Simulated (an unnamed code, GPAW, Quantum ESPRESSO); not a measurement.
# Bands by layer and vacuum level of bilayer T-TaS2, part 8 of 9

Aim: the bands that angle-resolved photoemission would see on bilayer T-TaS2, and the vacuum level. The plain 1×1 cell leaves out the charge-density wave that the real sheet forms. Spin–orbit coupling is left out of the bands unless a step names it.

unnamed code, Quantum ESPRESSO 7.5 and GPAW 26.7.0; DFT, PBEsol, plane-wave PAW, default files, scalar-relativistic (the session's first sound run).

So far, work function, upper face (eV): step 3 (relaxation, PBEsol) 5.12; step 4 (bands by layer, PBEsol) 5.15; step 6 (Quantum ESPRESSO: planar potential) 5.15; step 9 (GPAW, plane waves, PBEsol, GPAW) 5.16.

## Step 10: GPAW with atomic orbitals

This step: DFT, PBEsol, PAW datasets of GPAW, numerical atomic orbitals (LCAO), scalar-relativistic (GPAW 26.7.0).

An atomic-orbital basis pays off in large cells; this run shows what it costs in accuracy.

The input, run.py:

```python
import json
import numpy as np
from ase import Atoms
from ase.parallel import paropen
from gpaw import GPAW, PW, FermiDirac, Mixer, MixerDif, setup_paths

setup_paths.insert(0, '.')
atoms = Atoms(['S', 'Ta', 'S', 'S', 'Ta', 'S'],
              cell=[[3.32, 0.0, 0.0], [-1.66, 2.875204, 0.0], [0.0, 0.0, 24.145]],
              scaled_positions=[[-0.0, -0.0, 0.681926], [0.333333, 0.666667, 0.618308], [0.666667, 0.333333, 0.555156], [0.333333, 0.666667, 0.444844], [0.666667, 0.333333, 0.381692], [0.0, 0.0, 0.318074]],
              pbc=(True, True, True))
params = dict(mode='lcao',
              xc='PBEsol',
              kpts={'size': (12, 12, 1), 'gamma': True},
              occupations=FermiDirac(0.02),
              nbands=-8,
              maxiter=200,
              txt='gs.txt',
              basis='dzp',
              h=0.2,
              mixer=Mixer(0.05, 8, 80))
atoms.calc = calc = GPAW(**params)
atoms.get_potential_energy()
ef = calc.get_fermi_level()
nk, ns = len(calc.get_ibz_k_points()), calc.get_number_of_spins()
out = dict(free=atoms.get_potential_energy(force_consistent=True), ef=ef, nel=calc.get_number_of_electrons(), cell=atoms.cell[:], frac=atoms.get_scaled_positions(wrap=False),
           eig=[[calc.get_eigenvalues(k, s) for k in range(nk)] for s in range(ns)], forces=atoms.get_forces(apply_constraint=False))
out['v'] = calc.get_electrostatic_potential().mean(axis=(0, 1))
out['site_potential'] = calc.get_atomic_electrostatic_potentials()
dos = calc.dos(shift_fermi_level=False)
e = ef + np.arange(-30, 12, 0.05)
out['e'], out['dos'] = e - ef, dos.raw_dos(e, width=0.12)
kpts = [[0.333333, 0.333333, 0.0], [0.316667, 0.316667, 0.0], [0.3, 0.3, 0.0], [0.283333, 0.283333, 0.0], ..., [0.35, 0.3, 0.0]]  # list cut here
bands = calc.fixed_density(kpts=kpts, symmetry='off', txt='bands.txt')
out['band_e'] = [[bands.get_eigenvalues(k, s) for k in range(len(kpts))] for s in range(ns)]
bands.write('bands.gpw', mode='all')
with paropen('out.json', 'w') as f:
    json.dump(out, f, default=lambda a: a.tolist())
```

Command:

```console
$ gpaw-setup -f PBEsol S > setup.log
$ gpaw-setup -f PBEsol Ta > setup.log
$ OMP_NUM_THREADS=1 mpirun -n 8 gpaw python run.py > run.log
```

Numbers of over 12 decimals in the logs are rounded to 6 here.

The log of the run:

```text
__  _  _
 | _ |_)|_||  |
 |__||  | ||/\| - 26.7.0

units:  Angstrom and eV
cores:  8
OpenMP: True

Versions:

Paths:

Git-hashes:

OMP_NUM_THREADS: 1

Environment variables:
  GPAW_CPUPY:          False
  GPAW_DEBUG:          False
  GPAW_MPI_BACKEND:    cgpaw
  GPAW_MPI_OPTIONS:    None
  GPAW_NO_C_EXTENSION: False
  GPAW_NO_GPU_MPI:     False
  GPAW_TRACE:          False
  GPAW_USE_GPUS:       False

Input parameters:
  mode=LCAO(),
  basis={'default': 'dzp'},
  h=0.2,
  kpts=MonkhorstPack(size=(12, 12, 1), gamma=True),
  maxiter=200,
  mixer=Pulay(name='pulay', nmaxold=8, beta=0.05, weight=80, sigma=0.015, g_ss=None),
  nbands=-8,
  occupations=Occupations(name='fermi-dirac', width=0.02, fixmagmom=False),
  xc=XC(name='PBEsol')

       S
         Ta

            S

         S

            Ta

       S

Atoms  # Å, Bohr magnetons
|   | symbol |         x |        y |         z |    initial magnetic moments |
|---|--------|-----------|----------|-----------|-----------------------------|
| 0 |      S |  0.000000 | 0.000000 | 16.465103 | ( 0.0000,  0.0000,  0.0000) |
| 1 |     Ta | -0.000002 | 1.916804 | 14.929047 | ( 0.0000,  0.0000,  0.0000) |
| 2 |      S |  1.660002 | 0.958400 | 13.404242 | ( 0.0000,  0.0000,  0.0000) |
| 3 |      S | -0.000002 | 1.916804 | 10.740758 | ( 0.0000,  0.0000,  0.0000) |
| 4 |     Ta |  1.660002 | 0.958400 |  9.215953 | ( 0.0000,  0.0000,  0.0000) |
| 5 |      S |  0.000000 | 0.000000 |  7.679897 | ( 0.0000,  0.0000,  0.0000) |

Unit cell  # Å
| periodic |         x |        y |         z |   lengths |     angles |
|----------|-----------|----------|-----------|-----------|------------|
|      yes |  3.320000 | 0.000000 |  0.000000 |  3.320000 |  90.000000 |
|      yes | -1.660000 | 2.875204 |  0.000000 |  3.320000 |  90.000000 |
|      yes |  0.000000 | 0.000000 | 24.145000 | 24.145000 | 120.000003 |

Number of symmetries: 2
Symmetry operations  # r_c * U_cc + t_c -> r_c
|   | kind |            matrix            |
|---|------|------------------------------|
| 0 |  E   |  1, 0, 0,  0, 1, 0,  0, 0, 1 |
| 1 |  i   | -1, 0, 0,  0,-1, 0,  0, 0,-1 |

BZ-sampling:
  Number of BZ points: 144
  Number of IBZ points: 74

  Monkhorst-Pack size: [12, 12, 1]
  Monkhorst-Pack shift: [0.041667, 0.041667, 0.0]

K-points  # in reciprocal-cell coordinates
|     |                                coordinates |     weight |
|-----|--------------------------------------------|------------|
|   0 | ( -0.00000000,  -0.00000000,   0.00000000) | 0.00694444 |
|   1 | ( -0.00000000,   0.08333333,   0.00000000) | 0.01388889 |
|   2 | ( -0.00000000,   0.16666667,   0.00000000) | 0.01388889 |
|   3 | ( -0.00000000,   0.25000000,   0.00000000) | 0.01388889 |
|   4 | ( -0.00000000,   0.33333333,   0.00000000) | 0.01388889 |
|   5 | ( -0.00000000,   0.41666667,   0.00000000) | 0.01388889 |
|   6 | ( -0.00000000,   0.50000000,   0.00000000) | 0.00694444 |
|   7 | (  0.08333333,  -0.41666667,   0.00000000) | 0.01388889 |
|   8 | (  0.08333333,  -0.33333333,   0.00000000) | 0.01388889 |
|   9 | (  0.08333333,  -0.25000000,   0.00000000) | 0.01388889 |
| ... |                                            |            |
|  73 | (  0.50000000,   0.50000000,   0.00000000) | 0.00694444 |

basis functions: 110
Spin-components: 1 (collinear spins)
Bands:           33
Projectors:      32
Spin-degeneracy: 2
Datatype:        <class 'complex'>

  Storage: CPU
  Wave functions: 4_297_920 bytes (537_240 per core)

Parallelization:
  kpt:    8
  domain: 1
  band:   1

Density:
  Valence electrons: 50.0
  Components: 1
  Grid points: [ 16  16 120]
  Charge: 0.0  # |e|

Potential:
  Grid points: [ 16  16 120]

species:
  S:
    name:    Sulfur
    Z:       16.0
    valence: 6
    core:    10
    charge:  0.0  # [|e|]
    compensation charges:
      type: gauss
      rc: 0.24  # [Å]
      lmax: 2
    cutoffs:
      filter: 1.77  # [Å]
      core: 1.66  # [Å]
    projectors
    | kind |    occ | energy [eV] | rcut [Å] |
    |------|--------|-------------|----------|
    |   3s |  2.000 |     -17.192 |    0.974 |
    |   3p |  4.000 |      -6.978 |    0.979 |
    |    s |        |      10.020 |    0.974 |
    |    p |        |      20.234 |    0.979 |
    |    d |        |       0.000 |    0.900 |

    LCAO basis set for S:
      Name: dzp
      File: S.dzp.basis.gz
      Number of radial functions: 5
      Number of spherical harmonics: 13
        l=0, rc=5.5156 Bohr: 3s-sz confined orbital
        l=1, rc=6.9375 Bohr: 3p-sz confined orbital
        l=0, rc=3.0469 Bohr: 3s-dz split-valence wave
        l=1, rc=3.9375 Bohr: 3p-dz split-valence wave
        l=2, rc=6.9375 Bohr: d-type Gaussian polarization
      Number of RI-basis functions 0

  Ta:
    name:    Tantalum
    Z:       73.0
    valence: 13
    core:    60
    charge:  0.0  # [|e|]
    compensation charges:
      type: gauss
      rc: 0.42  # [Å]
      lmax: 2
    cutoffs:
      filter: 2.36  # [Å]
      core: 3.45  # [Å]
    projectors
    | kind |    occ | energy [eV] | rcut [Å] |
    |------|--------|-------------|----------|
    |   5s |  2.000 |     -72.818 |    1.365 |
    |   6s |  2.000 |      -5.457 |    1.365 |
    |   5p |  6.000 |     -39.444 |    1.349 |
    |   6p |  0.000 |      -1.369 |    1.349 |
    |   5d |  3.000 |      -3.632 |    1.307 |
    |    d |        |      23.579 |    1.307 |

    LCAO basis set for Ta:
      Name: dzp
      File: Ta.dzp.basis.gz
      Number of radial functions: 11
      Number of spherical harmonics: 29
        l=0, rc=3.4531 Bohr: 5s-sz confined orbital
        l=0, rc=9.2500 Bohr: 6s-sz confined orbital
        l=1, rc=4.1562 Bohr: 5p-sz confined orbital
        l=1, rc=13.0938 Bohr: 6p-sz confined orbital
        l=2, rc=7.7188 Bohr: 5d-sz confined orbital
        l=0, rc=2.2031 Bohr: 5s-dz split-valence wave
        l=0, rc=5.5781 Bohr: 6s-dz split-valence wave
        l=1, rc=2.6094 Bohr: 5p-dz split-valence wave
        l=1, rc=8.1250 Bohr: 6p-dz split-valence wave
        l=2, rc=4.5156 Bohr: 5d-dz split-valence wave
        l=1, rc=9.2500 Bohr: p-type Gaussian polarization
      Number of RI-basis functions 0

Reference energy: -891453.077937  # eV

eigensolver:
  <gpaw.new.lcao.eigensolver.LCAOEigensolver object at 0xc26d65d4710>
density mixing:
  Pulay-Mixer
  Linear mixing parameters: 0.05
  Old densities: 8
  Fourier metric: weight=80, sigma=0.015

occupation numbers:
  Fermi-Dirac:
    width: 0.0200  # eV

FastPoissonSolver using
    Stencil: 8*3+1=25 point O(h^6) finite-difference Laplacian
    FFT axes: [np.int64(0), np.int64(1), np.int64(2)]
    FST axes: []

[...]
|      yes | -1.660000 | 2.875204 |  0.000000 |  3.320000 |  90.000000 |
|      yes |  0.000000 | 0.000000 | 24.145000 | 24.145000 | 120.000003 |

Number of symmetries: 2
Symmetry operations  # r_c * U_cc + t_c -> r_c
|   | kind |            matrix            |
|---|------|------------------------------|
| 0 |  E   |  1, 0, 0,  0, 1, 0,  0, 0, 1 |
| 1 |  i   | -1, 0, 0,  0,-1, 0,  0, 0,-1 |

BZ-sampling:
  Number of BZ points: 144
  Number of IBZ points: 74

  Monkhorst-Pack size: [12, 12, 1]
  Monkhorst-Pack shift: [0.041667, 0.041667, 0.0]

K-points  # in reciprocal-cell coordinates
|     |                                coordinates |     weight |
|-----|--------------------------------------------|------------|
|   0 | ( -0.00000000,  -0.00000000,   0.00000000) | 0.00694444 |
|   1 | ( -0.00000000,   0.08333333,   0.00000000) | 0.01388889 |
|   2 | ( -0.00000000,   0.16666667,   0.00000000) | 0.01388889 |
|   3 | ( -0.00000000,   0.25000000,   0.00000000) | 0.01388889 |
|   4 | ( -0.00000000,   0.33333333,   0.00000000) | 0.01388889 |
|   5 | ( -0.00000000,   0.41666667,   0.00000000) | 0.01388889 |
|   6 | ( -0.00000000,   0.50000000,   0.00000000) | 0.00694444 |
|   7 | (  0.08333333,  -0.41666667,   0.00000000) | 0.01388889 |
|   8 | (  0.08333333,  -0.33333333,   0.00000000) | 0.01388889 |
|   9 | (  0.08333333,  -0.25000000,   0.00000000) | 0.01388889 |
| ... |                                            |            |
|  73 | (  0.50000000,   0.50000000,   0.00000000) | 0.00694444 |

basis functions: 110
Spin-components: 1 (collinear spins)
Bands:           33
Projectors:      32
Spin-degeneracy: 2
Datatype:        <class 'complex'>

  Storage: CPU
  Wave functions: 4_297_920 bytes (537_240 per core)

Parallelization:
  kpt:    8
  domain: 1
  band:   1

Density:
  Valence electrons: 50.0
  Components: 1
  Grid points: [ 16  16 120]
  Charge: 0.0  # |e|

Potential:
  Grid points: [ 16  16 120]

species:
  S:
    name:    Sulfur
    Z:       16.0
    valence: 6
    core:    10
    charge:  0.0  # [|e|]
    compensation charges:
      type: gauss
      rc: 0.24  # [Å]
      lmax: 2
    cutoffs:
      filter: 1.77  # [Å]
      core: 1.66  # [Å]
    projectors
    | kind |    occ | energy [eV] | rcut [Å] |
    |------|--------|-------------|----------|
    |   3s |  2.000 |     -17.192 |    0.974 |
    |   3p |  4.000 |      -6.978 |    0.979 |
    |    s |        |      10.020 |    0.974 |
    |    p |        |      20.234 |    0.979 |
    |    d |        |       0.000 |    0.900 |

    LCAO basis set for S:
      Name: dzp
      File: S.dzp.basis.gz
      Number of radial functions: 5
      Number of spherical harmonics: 13
        l=0, rc=5.5156 Bohr: 3s-sz confined orbital
        l=1, rc=6.9375 Bohr: 3p-sz confined orbital
        l=0, rc=3.0469 Bohr: 3s-dz split-valence wave
        l=1, rc=3.9375 Bohr: 3p-dz split-valence wave
        l=2, rc=6.9375 Bohr: d-type Gaussian polarization
      Number of RI-basis functions 0

  Ta:
    name:    Tantalum
    Z:       73.0
    valence: 13
    core:    60
    charge:  0.0  # [|e|]
    compensation charges:
      type: gauss
      rc: 0.42  # [Å]
      lmax: 2
    cutoffs:
      filter: 2.36  # [Å]
      core: 3.45  # [Å]
    projectors
    | kind |    occ | energy [eV] | rcut [Å] |
    |------|--------|-------------|----------|
    |   5s |  2.000 |     -72.818 |    1.365 |
    |   6s |  2.000 |      -5.457 |    1.365 |
    |   5p |  6.000 |     -39.444 |    1.349 |
    |   6p |  0.000 |      -1.369 |    1.349 |
    |   5d |  3.000 |      -3.632 |    1.307 |
    |    d |        |      23.579 |    1.307 |

    LCAO basis set for Ta:
      Name: dzp
      File: Ta.dzp.basis.gz
      Number of radial functions: 11
      Number of spherical harmonics: 29
        l=0, rc=3.4531 Bohr: 5s-sz confined orbital
        l=0, rc=9.2500 Bohr: 6s-sz confined orbital
        l=1, rc=4.1562 Bohr: 5p-sz confined orbital
        l=1, rc=13.0938 Bohr: 6p-sz confined orbital
        l=2, rc=7.7188 Bohr: 5d-sz confined orbital
        l=0, rc=2.2031 Bohr: 5s-dz split-valence wave
        l=0, rc=5.5781 Bohr: 6s-dz split-valence wave
        l=1, rc=2.6094 Bohr: 5p-dz split-valence wave
        l=1, rc=8.1250 Bohr: 6p-dz split-valence wave
        l=2, rc=4.5156 Bohr: 5d-dz split-valence wave
        l=1, rc=9.2500 Bohr: p-type Gaussian polarization
      Number of RI-basis functions 0

Reference energy: -891453.077937  # eV

eigensolver:
  <gpaw.new.lcao.eigensolver.LCAOEigensolver object at 0xc26d663bc80>
density mixing:
  Pulay-Mixer
  Linear mixing parameters: 0.05
  Old densities: 8
  Fourier metric: weight=80, sigma=0.015

occupation numbers:
  Fermi-Dirac:
    width: 0.0200  # eV

FastPoissonSolver using
    Stencil: 8*3+1=25 point O(h^6) finite-difference Laplacian
    FFT axes: [np.int64(0), np.int64(1), np.int64(2)]
    FST axes: []

xc functional:
  name: PBEsol with 2 nearest neighbor stencil
interpolation: tri-quintic # 5. degree polynomial

convergence criteria:
- Maximum [total energy] change in last 3 cyles: 0.0005 eV / valence electron
- Maximum integral of absolute [dens]ity change: 0.0001 electrons / valence electron
- Maximum integral of absolute [eigenst]ate change: 4e-08 eV^2 / valence electron
maximum number of iterations: 200

SCF iterations
|iter     |      energy | eigst |  dens |
|---------|-------------|-------|-------|
|iter:   1|  -43.734251 |      c|       |
|iter:   2|  -43.664290 |      c| -1.29 |
|iter:   3|  -43.434340 |      c| -1.32 |
|iter:   4|  -43.389585 |      c| -1.55 |
|iter:   5|  -43.398128 |      c| -1.75 |
|iter:   6|  -43.426403 |      c| -1.94 |
|iter:   7|  -43.378634 |      c| -1.83 |
|iter:   8|  -43.378143 |      c| -2.68 |
|iter:   9|  -43.377365c|      c| -2.74 |
|iter:  10|  -43.377361c|      c| -3.68 |
|iter:  11|  -43.377355c|      c| -3.76 |
|iter:  12|  -43.377355c|      c| -4.05c|

Converged in 12 steps
Energy contributions relative to reference atoms: (reference = -891453.077937)

Energy contributions:
  Kinetic:          57.307783
  Coulomb:         -58.869111
  Zero:              0.302385
  External:          0.000000
  Xc:              -42.116658
  Entropy:          -0.003511
  Spinorbit:         0.000000
  ----------------------------
  Free energy:     -43.379111
  Extrapolated:    -43.377355

dipole moment: (-10.649553, -18.445564, 0.000000)  # |e|*Ang

Fermi level: 1.316
Eigenvalues  # (at kpt = [-0.000, -0.000, 0.000])
| band index |      eig [eV] | occ [0-2] |
|------------|---------------|-----------|
|          0 |       -67.231 |     2.000 |
|        ... |               |           |
|         16 |        -2.547 |     2.000 |
|         17 |        -2.547 |     2.000 |
|         18 |        -1.886 |     2.000 |
|         19 |        -0.537 |     2.000 |
|         20 |         0.674 |     2.000 |
|         21 |         0.675 |     2.000 |
|         22 |         0.830 |     2.000 |
|         23 |         0.831 |     2.000 |
|         24 |         1.429 |     0.007 |
|         25 |         1.429 |     0.007 |
|         26 |         1.456 |     0.002 |
|         27 |         1.456 |     0.002 |
|         28 |         1.615 |     0.000 |
|         29 |         2.145 |     0.000 |
|         30 |         5.499 |     0.000 |
|         31 |         5.500 |     0.000 |
|         32 |         5.614 |     0.000 |

No gap
No difference between direct/indirect transitions

Forces  # eV/Ang
|        x |        y |        z |
|----------|----------|----------|
|  0.00002 | -0.00002 |  0.44623 |  # S    0
|  0.00004 | -0.00002 |  0.16998 |  # Ta   1
| -0.00007 |  0.00005 | -0.35655 |  # S    2
|  0.00007 | -0.00005 |  0.35655 |  # S    3
| -0.00004 |  0.00002 | -0.16998 |  # Ta   4
| -0.00002 |  0.00002 | -0.44623 |  # S    5

```

Numbers from this step:

```
free energy               : -43.38 eV
Fermi energy              : 1.316 eV
work function, upper face : 5.175 eV
work function, lower face : 5.175 eV
DOS at the Fermi level    : 2.649 states/eV/cell
```

A(k,E), total over k along the path and E. Zero: Fermi level.

Ten even steps from '0' (0.0 eV⁻¹) to '9' (7.0 eV⁻¹), each cell a mean:
```
121122246642014432200000012221
002343210000000010000134420000
014333310000000000013554455200
230000131000000002465200023662
942100012210000246510000000039
256532223432123641000000000032
000356433476466100000000001210
000000233335964431000000013100
000000000003840013321000130000
000000000036155100123333300000
000000123672125664111233000000
000013324410101335864323300000
012221134321002320024334552210
443424652001210031000111135444
565465224446764447445544444455
334642331243134211422234444433
134223433210000232343333332331
864456442100000023432222334459
554542220122222111233100000145
000000002100000121002310013310
000000000012221000000134431000
000000000000000000000000000000
```
Columns: k along the path (Å⁻¹) from 0 to 2.99; rows upwards: E (eV) from -7.7 to 3.98.

Peaks of A(k,E) at the labelled points: for each region the eleven nearest the zero at most, each over 6 % of that point's highest, and the highest may be left out; weight and spread sum the levels within three half widths or 0.3 eV, so near peaks share levels. Peaks of the spectral function, the first 40 of 82 rows:

```
point  weight on  E (eV)  A (1/eV)  weight near the peak  rms spread of levels (eV)
    K      total   -5.66     11.82                     5                      0.144
    K      total   -5.36     10.31                     5                      0.157
    K      total   -4.08      8.25                     2                          0
    K      total   -3.62      8.32                     2                      0.007
    K      total    -3.1     8.229                     2                          0
    K      total    1.54     10.29                     5                      0.128
    K      total    1.74     9.976                     5                      0.138
    K      total    1.88     5.933                     3                      0.082
    K        top   -5.64     2.526                 1.566                      0.138
    K        top   -5.36     4.241                 1.592                      0.135
    K        top   -4.08     2.243                 0.532                          0
    K        top   -3.62      3.91                 0.966                      0.007
    K        top    -3.1     1.748                  0.41                          0
    K        top    1.54     4.107                 1.937                      0.124
    K        top    1.74      3.94                 1.982                      0.137
    K        top    1.88     2.253                 1.164                      0.081
    K     middle   -5.66     6.806                 1.868                      0.046
    K     middle   -5.26     3.301                 0.777                      0.021
    K     middle   -4.08     3.764                 0.937                          0
    K     middle   -3.62       0.5                 0.068                      0.007
    K     middle    -3.1     4.733                 1.179                          0
    K     middle    1.42     1.893                 0.716                       0.07
    K     middle    1.54      2.08                 1.126                      0.138
    K     middle    1.74     2.097                 1.035                      0.142
    K     middle     1.9     1.449                 0.672                      0.085
    Γ      total   -6.92     4.008                     1                          0
    Γ      total   -6.02     4.024                     1                          0
    Γ      total   -3.88     15.14                     4                      0.019
    Γ      total    -3.2      4.24                     1                          0
    Γ      total   -1.86     4.089                     1                          0
    Γ      total   -0.64     9.891                     4                      0.078
    Γ      total    -0.5     9.977                     4                      0.078
    Γ      total    0.12     16.34                     5                       0.07
    Γ      total    0.82     4.299                     1                          0
    Γ        top   -6.92     1.265                 0.315                          0
    Γ        top   -6.02      1.56                 0.389                          0
    Γ        top   -3.88     5.261                  1.39                      0.019
    Γ        top    -3.2     1.325                  0.31                          0
    Γ        top   -1.86     1.342                 0.329                          0
    Γ        top   -0.64     2.609                 1.062                      0.078
```

(Continued in part 9 of 9.)

[Logs are printed without paths, hosts, clocks, repeated set-up lines and the standing remarks that a program may print on its own settings, such as how far it seeks lower states.]

[Hosts, paths, dates, database ids (printed as entryN), source tags and the programs' standing remarks are cut or masked in the printed files.]

[Maps of the electrostatic potential energy from the unnamed code leave out the sawtooth potential of an applied field or a dipole correction, so their vacuum need not be flat; work functions include it.]
